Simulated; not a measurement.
# HfO2 (P2_1/c): V_Hf, q = −3, part 2 of 2

Aim: the structure, spin and electronic states of V_Hf in HfO2 (P2_1/c) with charge −3. The model is a cell of 96 host atoms with 1 Hf taken out.

Plane-wave PAW DFT, r2SCAN; relaxation and single points of a defect supercell at fixed charge in a uniform background.

So far: The structure; Relaxing the atoms, r2SCAN.

### 3. Levels and charges at this geometry

Level of this step: plane-wave PAW DFT, r2SCAN; single point of a charged defect supercell on the structure relaxed with r2SCAN; PAW set soft_1.

Defect states can disperse in a cell of this size, so the energy is taken again at a 2×2×2 shifted mesh, on the relaxed structure. This run also reports how far each state near the gap is spread, and the spin density at the nuclei.

The sampling is now a 2×2×2 shifted mesh.

Contents of qm3_M1.point/input.yaml:

```yaml
crystal:
  checkpoint: "../qm3_M1.relax.run"
  host: checkpoint
total_charge: -3
basis:
  ecutwfc: 500
  xc_grid: 2
hamiltonian:
  xc: r2scan
  pseudopotentials: { kind: paw, paw: { folder: soft_1 } }
kpoints:
  mp_grid: { grid: [2, 2, 2], shift: [0.5, 0.5, 0.5] }
magnetization:
  spin_polarized: true
  initial_magnetization: 1
  spin_locking: { lock_magnetization: hard }
scf:
  occupations: { method: fermi_dirac, width: 0.01 }
  max_iter: 100
output:
  forces: true
  eigenvalues: true
  charged_corrections:
    epsilon: [[5.04, 0.0, 0.14], [0.0, 5.07, 0.0], [0.14, 0.0, 4.75]]
    static_epsilon: [[20.65, 0.0, 1.35], [0.0, 18.84, 0.0], [1.35, 0.0, 15.26]]
    defect_position: [0.638089, 0.520914, 0.604131]
  eigenstates: { localisation: true }
  populations: true
  efg: {}
  band_densities: [{ bands: [v1, v1] }, { bands: [c1, c1] }]
  write_density: true
  write_potential: true
  volumetric_format: npy
  elf: true
checkpoint:
  read: "../qm3_M1.relax.run"
  write: "../qm3_M1.point.run"
  compress: false
  write_wavefunctions: false
  write_every: 100000
```

The run is started by

```console
$ dft run input.yaml --threads 10 --pin off --max-ram 37683MiB --backend cuda --events-out ev --progress --plain --runs-dir out
```

Numbers of over 12 decimals in the logs are rounded to 6 here.

Output:

```text
[...]
crystal.checkpoint: the structure is that of <dir>, a `relax` run, at its step 9: its result, under r2scan at a charge of -3 e; 95 atoms read, 0 with a starting moment; crystal.structure_sha256 for this input is
Hf: output.efg is read without spin–orbit coupling, which moves field gradients at and beside such atoms by some per cent and up to a factor of two; PAW files take it under magnetization.noncollinear and magnetization.spin_orbit
[...]
GPU FFT provider: cuFFT
GPU libraries: cuBLAS 13.8.2, cuFFT 12.4.0, cuSOLVER 12.3.4
Crystal: 95 atoms, lattice volume = 1107.655 Å³
Basis set: ecut = 500 eV, 28081 PW (Γ), exchange–correlation on 150×160×160 points (8 copies of the dense FFT grid, shifted against one another)
Bands: 717, of which v1, the nominal top of the filled ones, is band 597 counted from 1 (596 counted from 0)
Symmetry: 1 space group operations
[...]
k-points: 4 of 8 (time reversal used)
[...]
Stability of the state it starts from, as read at its close in the collinear treatment: not read, because the mixer in use, unlike msr1, does not test its closes by its own steps (another_mixer); its run was given moments
Starting moments: Σ|m| = 1 μB on 95 of 95 sites; this step starts from the density that it was given
[...]
GPU buffer pool allocated for 480000 grid points (all kernels)
[...]
SCF iter   6: F=-524280.414630 eV  HF=-524280.414630 eV  |F-HF|=3.03e-9  |Δ(HF+E_count)|=   1.67e-8  Δρ=1.88e-6 (↑1.68e-6 ↓1.88e-6)  dr2=8.42e-8  dr2_τ=1.11e-9  dr2_m=5.54e-10  M=1.000 μB ∫|m|=1.192 μB  ethr=8.38e-12  ⟨swp⟩=8.0  Hψ=35299  notcnv=0
SCF 1 converged in 6 iterations: F = -524280.414630 eV  dr2 = 8.42e-8
[...]
some or all of what a close reads of its open shells is tried by no SCF: some or all of their fillings by name were not asked, since the model of its bands would take too long in so large a cell. [...]
this state was not tested for a lower state beside it, because the mixer in use, unlike msr1, does not test its closes by its own steps (another_mixer; see scf.mixing.algorithm and scf.lower_state_search)
SCF converged after 6 iterations
Magnetization: 1.0000 μB (597.0000 up, 596.0000 down)
Absolute magnetization: 1.1947 μB (∫|ρ↑−ρ↓|, with the PAW one-centre terms)
[...]
Per-site moments (μB) at R_I (Å): [(-8.14655946584545e-5, 0.841998), (-0.00571236, 0.811924), (-0.000132379, 0.839335), [... 92 left out ...]
Free energy (F): -524280.414630 eV
[...]
Internal energy: -524280.414630 eV  (E = F + TS)
E sigma→0 (E₀):  -524280.414630 eV
Fermi energy:    12.626029 (↑ 14.507927, ↓ 12.625906) eV
[...]
--- Forces (eV/Å), atoms counted from 1 ---
  atom   1  Hf    -0.00695326    -0.01251504    -0.00611197
  atom   2  Hf    -0.02054391     0.00131637    -0.00801398
  [... 19 atoms left out ...]
  atom  22  O     -0.00402218    -0.00661957     0.00692684
  [... 30 atoms left out ...]
  atom  53  O      0.00613340     0.00516703    -0.00238596
  [... 14 atoms left out ...]
  atom  68  O     -0.00578247     0.00563261    -0.00003874
  [... 15 atoms left out ...]
  atom  84  O      0.00703416     0.00092906    -0.01554413
  atom  85  Hf     0.00862274     0.00546615     0.01230851
  [... 1 atom left out ...]
  atom  87  Hf    -0.00514699     0.00157435     0.00445389
  [... 1 atom left out ...]
  atom  89  O      0.00095698    -0.00036350    -0.00454897
  atom  90  O      0.00036453     0.00061468     0.00418905
  [... 1 atom left out ...]
  atom  92  O     -0.00074849     0.00291233    -0.00885708
  [... 3 atoms left out ...]
  max |Σ_I F_I| component: 2.30e-3 eV/Å
--- PAW observables at the nuclei: V_zz in 10²¹ V/m², potentials from the cell's mean, atoms counted from 1 ---
  [... 2 lines on atoms farther from the defect left out ...]
  atom   2  Hf V_zz =   -15.283567   η = 0.2577   by run symmetry: allowed
            electrostatic potential = -14184.616966 V   contact ρ = 8672084.029720 e/Å³   contact ρ_s (e/Å³): all electrons -0.818297, valence -0.772035
  [... 38 lines on atoms farther from the defect left out ...]
  atom  22  O  V_zz =    -1.639178   η = 0.4460   by run symmetry: allowed
[...]
atom  53  O  V_zz =    -1.456126   η = 0.8511   by run symmetry: allowed
[...]
atom  68  O  V_zz =    -2.730857   η = 0.3260   by run symmetry: allowed
[...]
atom  84  O  V_zz =   +17.744320   η = 0.2815   by run symmetry: allowed
[...]
atom  85  Hf V_zz =    -9.939070   η = 0.9216   by run symmetry: allowed
[...]
atom  87  Hf V_zz =    -8.671522   η = 0.9906   by run symmetry: allowed
[...]
atom  89  O  V_zz =    -4.113526   η = 0.2716   by run symmetry: allowed
[...]
atom  90  O  V_zz =    -2.086208   η = 0.8301   by run symmetry: allowed
[...]
atom  92  O  V_zz =    -1.618739   η = 0.4259   by run symmetry: allowed
[...]
F Makov-Payne    = n/a  (the rows are of the electrons' constant alone; dft place-levels tells what screens the charge)
[...]
--- Band table (eV; the first three rows and the last of 8) ---
[...]
[... further k-points left out ...]
--- Löwdin populations: 95 sites ---
  site symbol       q [e]    m [muB]
     0     Hf     24.5356    -0.0004
     1     Hf     24.5347    -0.0288
  [... 19 atoms left out ...]
    21      O      6.6136     0.0715
  [... 30 atoms left out ...]
    52      O      6.6736     0.0018
  [... 14 atoms left out ...]
    67      O      6.6794     0.0003
  [... 15 atoms left out ...]
    83      O      6.4396     0.7282
    84     Hf     24.5337    -0.0010
  [... 1 atom left out ...]
    86     Hf     24.5041    -0.0002
  [... 1 atom left out ...]
    88      O      6.6916     0.0013
    89      O      6.6906     0.0358
  [... 1 atom left out ...]
    91      O      6.6500     0.0131
  [... 3 atoms left out ...]
  spilling = 0.002793 (of n_electrons = 1193.000000)
--- Band densities, each state counted as filled ---
  window                                       electrons  max residual (eV)  cut levels
  bands: [v1, v1]                    1.000000 + 1.000000             4.5e-4           0
  bands: [c1, c1]                    1.000000 + 1.000000             5.0e-5           0
```

Wall time 30 s (1 × NVIDIA H100 80GB HBM3 with 10 threads of AMD EPYC 7R13 (Zen 3), shared host); peak memory 5.2 GiB; 3.5 min of CPU time.

The column dr2 measures how far the density is from self-consistency, as an energy; F and HF (Harris–Foulkes) agree once it is small.

Under r2SCAN at a 2×2×2 shifted mesh the largest force component on this structure is 0.02 eV/Å.

From eigenstates.tsv, first k-point; energies on the run's zero. The participation number counts the atoms that a state is spread over, of 95; bands count from 0.

| spin | band | energy (eV) | occupation | participation | largest share on | share |
| --- | --- | --- | --- | --- | --- | --- |
| down | 590 | 11.861 | 1.00 | 21.6 | O92 | 0.15 |
| down | 591 | 11.969 | 1.00 | 12.2 | O68 | 0.18 |
| down | 592 | 12.011 | 1.00 | 20.7 | O89 | 0.14 |
| down | 593 | 12.036 | 1.00 | 27.0 | O22 | 0.10 |
| down | 594 | 12.110 | 1.00 | 12.9 | O92 | 0.19 |
| down | 595 | 12.211 | 1.00 | 7.2 | O92 | 0.29 |
| down | 596 | 13.036 | 0.00 | 2.5 | O84 | 0.61 |
| down | 597 | 16.887 | 0.00 | 47.2 | Hf52 | 0.05 |
| down | 598 | 17.011 | 0.00 | 55.2 | Hf74 | 0.05 |
| down | 599 | 17.078 | 0.00 | 56.6 | Hf2 | 0.04 |
| down | 600 | 17.203 | 0.00 | 47.5 | Hf3 | 0.06 |
| up | 591 | 11.835 | 1.00 | 21.6 | O92 | 0.14 |
| up | 592 | 11.956 | 1.00 | 13.5 | O68 | 0.18 |
| up | 593 | 11.988 | 1.00 | 12.4 | O22 | 0.25 |
| up | 594 | 12.020 | 1.00 | 27.3 | O89 | 0.08 |
| up | 595 | 12.088 | 1.00 | 13.6 | O89 | 0.17 |
| up | 596 | 12.175 | 1.00 | 6.5 | O92 | 0.35 |
| up | 597 | 16.886 | 0.00 | 47.3 | Hf52 | 0.05 |
| up | 598 | 17.011 | 0.00 | 55.0 | Hf74 | 0.05 |
| up | 599 | 17.073 | 0.00 | 56.4 | Hf2 | 0.04 |
| up | 600 | 17.200 | 0.00 | 47.7 | Hf3 | 0.06 |
| up | 601 | 17.234 | 0.00 | 44.4 | Hf27 | 0.06 |

Under r2SCAN at the first k-point of a 2×2×2 shifted mesh, the highest filled state is spin down, spread over 7 of 95 atoms, and the lowest empty one, 0.82 eV above it, is spin down, spread over 3 of 95 atoms.

Valence electrons by atom (Löwdin), nearest atoms first, with the excess over far atoms of the same element, which can also hold differences between inequivalent host sites (the log counts sites from 0):

| atom | distance from the centre (Å) | electrons | excess |
| --- | --- | --- | --- |
| O92 | 2.12 | 6.650 | -0.071 |
| O22 | 2.17 | 6.614 | -0.108 |
| O68 | 2.34 | 6.679 | -0.042 |
| O90 | 2.37 | 6.691 | -0.031 |
| O53 | 2.41 | 6.674 | -0.048 |
| O84 | 2.42 | 6.440 | -0.282 |
| O89 | 2.47 | 6.692 | -0.030 |
| Hf2 | 3.28 | 24.535 | 0.002 |

The largest moments in the atoms' spheres: O84 0.63, O81 0.17, O22 0.06, O90 0.03, O92 0.01, O95 0.01 μB.

Isotropic hyperfine couplings from the contact spin densities (Fermi contact term with core polarisation, no dipolar part), the largest:

| atom | isotope | distance from the centre (Å) | contact spin density (e/Å³) | A (MHz) |
| --- | --- | --- | --- | --- |
| O84 | 17O | 2.42 | 0.719 | -64.6 |
| O81 | 17O | 4.72 | 0.338 | -30.4 |
| Hf73 | 177Hf | 3.43 | -0.854 | -23.0 |
| Hf2 | 177Hf | 3.28 | -0.818 | -22.0 |
| O22 | 17O | 2.17 | 0.189 | -17.0 |
| Hf15 | 177Hf | 3.87 | 0.605 | 16.3 |
| O90 | 17O | 2.37 | 0.0675 | -6.1 |
| Hf27 | 177Hf | 5.79 | -0.219 | -5.9 |
| Hf76 | 177Hf | 5.29 | -0.194 | -5.2 |
| O92 | 17O | 2.12 | 0.0277 | -2.5 |

Spin density in the ab plane at fractional z = 0.604, through the centre, with atoms of Hf and O within 0.45 Å of it.

Ten even steps from '_' (-0.06 × 1e-2 e/Å³) to '@' (4.26 × 1e-2 e/Å³), each cell a mean:
```
__________________________________________________________
__________________________________________________________
__________________________________________________________
__________________________________________________________
__________________________________________________________
__________________________________________________________
__________________________________________________________
______________________________..__________________________
__________________________________________________________
__________________________________________________________
__________________________________________________________
__________________________________________________________
__________________________::==::__________________________
______________________::====@@==__________________________
____________________..==%%==::..__________________________
______________________..--..______________________________
__________________________________________________________
__________________________________________________________
__________________________________________________________
__________________________________________________________
__________________________________________________________
__________________________________________________________
__________________________________________________________
__________________________________________________________
```
Columns run along a (10.2 Å), rows up along b (10.4 Å). Atoms in or near the plane, at fractional coordinates: Hf at (0.36, 0.27), Hf at (0.14, 0.02), O at (0.45, 0.41), Hf at (0.14, 0.52), O at (0.46, 0.92), Hf at (0.86, 0.28), Hf at (0.64, 0.02), O at (0.97, 0.42), Hf at (0.86, 0.76), O at (0.96, 0.91).

Valence density in the ab plane at fractional z = 0.604, through the centre, with atoms of Hf and O within 0.45 Å of it. It is the smooth field of the valence electrons, not physical close to the nuclei.

Ten steps, logarithmic in the rise over the least value, from '0' (0 e/Å³) to '9' (46 e/Å³), each cell a mean:
```
22366420000124322466310000123
42112100000245531111100001245
31000000000134421000000001245
10000000112222100000000122122
00000000145521000000001355310
00000000257631000000002577410
11000000134421111000001355311
22100000111111222100000121111
22110001110000111000000000001
11234211100000000000000000000
01478631000000000000000000000
12599731000000000000000000001
32366420000123210000000000133
42112100000235420000000001245
31000000001234310000000001244
10000000123222100000001233222
00000000256531000000001466310
00000000257631000000001466410
11000000134321111000001233211
22100000111101121100000111001
22110001110000121110001110001
11234211100000011243211100000
01478621000000002688510000000
12599730000001113799520000001
```
Columns run along a (10.2 Å), rows up along b (10.4 Å). Atoms in or near the plane, at fractional coordinates: Hf at (0.36, 0.27), Hf at (0.14, 0.02), O at (0.45, 0.41), Hf at (0.14, 0.52), O at (0.46, 0.92), Hf at (0.86, 0.28), Hf at (0.64, 0.02), O at (0.97, 0.42), Hf at (0.86, 0.76), O at (0.96, 0.91).

Electrostatic potential energy in the ab plane at fractional z = 0.604, through the centre, with atoms of Hf and O within 0.45 Å of it. With pseudopotentials it is smooth inside the atoms' cores, unlike the true potential.

Values in eV, 13 rows by 16 columns, each cell a mean:
```
  0  -6 -12  -1  13  16   9 -15  -1  -5 -12  -1  13  17  13  -9
  5  15  14  15  13   7   4  -7   9  15  14  15  13   8   6 -10
 18  19  18  15   2 -17 -16   6  18  19  18  14  -2 -17 -12  10
 16  18  17  15   4 -13 -11   8  14  19  19  14  -1 -17 -11  10
 11  11   8  12  14  12  13  17  15  20  20  19  15  10  12  16
 10 -12 -15  -7  13  17  19  20  21  21  21  20  20  19  18  18
  5 -15 -13 -11  11  17  18  13  20  21  21  20  19  19  17   7
 -4   8   3  10  14  14   4 -19   9  21  21  20  17  14   6 -20
 16  18  17  15   6 -10  -7   5  18  20  20  16   4 -11  -5   7
 17  19  18  14  -2 -19 -18   5  17  19  18  13  -5 -19 -15   8
 12  16  15  15  10   2   4  13  12  16  15  14  10   2   6  14
 13   0  -6   5  14  16  17  17  13   0  -7   4  14  16  18  18
  6 -16 -10 -12  11  17  18  17   7 -16 -10 -13  11  17  19  17
```
Columns run along a (10.2 Å; values clipped at the 3rd and 97th percentile), rows up along b (10.4 Å). Atoms in or near the plane, at fractional coordinates: Hf at (0.36, 0.27), Hf at (0.14, 0.02), O at (0.45, 0.41), Hf at (0.14, 0.52), O at (0.46, 0.92), Hf at (0.86, 0.28), Hf at (0.64, 0.02), O at (0.97, 0.42), Hf at (0.86, 0.76), O at (0.96, 0.91).

From the caveats of place-levels on the r2SCAN run of this state at a 2×2×2 shifted mesh, each cut to its opening words:

- charge −3 (1 μB): it parts from the run at its places by a charge that spreads by about 4.1 Å along one vector (1.7 Å or more is wide), by its potential at epsilon [[5.04, 0, [...]
- charge −3 (1 μB): its displacements don't fall off away from the defect: farther atoms stand 0.022 Å off the host's places
- charge −3 (1 μB): flagged: stability check not made

### 4. Outcome

| Property | Result |
| --- | --- |
| charge | −3 |
| total moment | 1.00 μB, locked in the input |
| energy gained in the first finished relaxation of this state as set up | 5.84 eV, from the randomly displaced start |
| largest displacement from the ideal sites | 0.36 Å |
| atoms nearest to the centre | O 2.12, O 2.17, O 2.34, O 2.37, O 2.41, O 2.42, O 2.47 Å |
| correction by place-levels, image charge and alignment (r2SCAN) | 2.19 eV |
| highest filled state at the first k-point | spin down, spread over 7 of 95 atoms |
| lowest empty state at the first k-point | 0.82 eV above it, spin down, spread over 3 of 95 atoms |
| largest moment in an atom's sphere | 0.63 μB on O84 |
| largest contact hyperfine coupling | -65 MHz (17O, O84) |

What this shows: At charge −3 the cell relaxes by 5.84 eV from its start (a figure that depends in part on that start) in its first finished relaxation; after the last one (r2SCAN) atoms stand up to 0.36 Å from the ideal sites; at the first k-point the highest filled state is spread over 7 of 95 atoms and the lowest empty one lies 0.82 eV above it. place-levels (r2SCAN) holds charge −3 at 1 μB, and puts (−2/−3) at 0.86 eV and (−3/−4) at 0.95 eV above the valence top, with a gap of 4.60 eV. The energy fell by 5.838 eV from the randomly displaced start; against the sites as typed, O84 ends farthest off, by 0.36 Å, once the mean shift is taken out. Against a neutral run at the same places, place-levels reads the difference in charge as wide (4.06 Å where it is widest against the cell, wide from 1.75 Å); the carrier so read can be that of either run. Limits: r2SCAN makes the gap too small and tends to spread out bound carriers; spin–orbit coupling, which can matter with heavy atoms, is left out.

[Logs are printed without paths, hosts, clocks, repeated set-up lines and the standing remarks that a program may print on its own settings, such as how far it seeks lower states.]

[Hosts, paths, dates, database ids (printed as entryN), source tags and the programs' standing remarks are cut or masked in the printed files.]

[A defect's name tells the site on which it was built; relaxed atoms can leave that site.]

[For some hosts the program warned that the k-mesh of the response run may be too coarse for force constants and the static dielectric constant; such warnings are not shown here.]
